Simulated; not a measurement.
# GaAs (F-43m): in-plane stress against strain, fitted and tested on a withheld row

System: GaAs (F-43m), 1 Ga and 1 As in the cell. From the study “GaAs (F-43m): modes against biaxial strain in the (001) plane”.

Method: DFT LDA, scalar-relativistic, plane waves, PAW; PAW set soft_1. Settings shared by all rows: cutoff 420 eV. 3 further members of the series met a limit of time or did not converge and are missing. At strain (%) 3 the gap on the mesh is under 0.05 eV, where mesh and smearing no longer suit, so this member is left out.

Stress is positive in compression; energies are extrapolated to zero smearing, and E0 is that at rest; the axis is the normal of the plane; members with a gap under 0.05 eV are left out; the edges not held and the atoms are relaxed in each cell.

Results; the value marked ? is withheld:

| strain (%) | in-plane stress (GPa) |
| --- | --- |
| -1 | 1.264 |
| 0 | ? |
| 1 | -1.170 |
| 2 | -2.256 |
| 4 | -4.181 |

Q: What in-plane stress should the row at strain = 0 % hold? Fit a suitable law to the other rows.

**Law.** Hooke's law makes the stress proportional to the strain at first, and higher-order elasticity bends the line, so a parabola is fitted; stress is positive in compression. In symbols, σ = c0 + c1 x + c2 x², x in %, with in-plane stress in GPa.

**Fit.** Least squares on 4 rows gives c0 = 0.0051603, c1 = -1.21613 and c2 = 0.042417.

| strain (%) | computed | fit | computed − fit |
| --- | --- | --- | --- |
| -1 | 1.264 | 1.2637 | 0.0003 |
| 1 | -1.170 | -1.1686 | -0.0014 |
| 2 | -2.256 | -2.2574 | 0.0014 |
| 4 | -4.181 | -4.1807 | -0.0003 |

The slope at zero strain gives a biaxial modulus of −100 c1 = 122 GPa in the (001) plane.

**Prediction.** At strain = 0 % the law predicts 0.0052 GPa. The computed value is 0.002 GPa, 0.0032 below the prediction. The row lies between fitted rows, so this is an interpolation.

Measured cost of this study's runs, whether or not they are used above (LDA, GaAs, 2 atoms, cutoff 420 eV), all on 4 threads of Arm Neoverse V2, shared host:

| run | k-mesh | runs | wall time |
| --- | --- | --- | --- |
| cell relaxation | 12×12×12 | 1 | 5.6 s |
| cell relaxation | 20×20×20 | 5 | 15 to 50 s each |
| DFPT phonons | 20×20×20 | 5 | 1.9 to 16 min each |

[Hosts, paths, dates, database ids (printed as entryN), source tags and the programs' standing remarks are cut or masked in the printed files.]
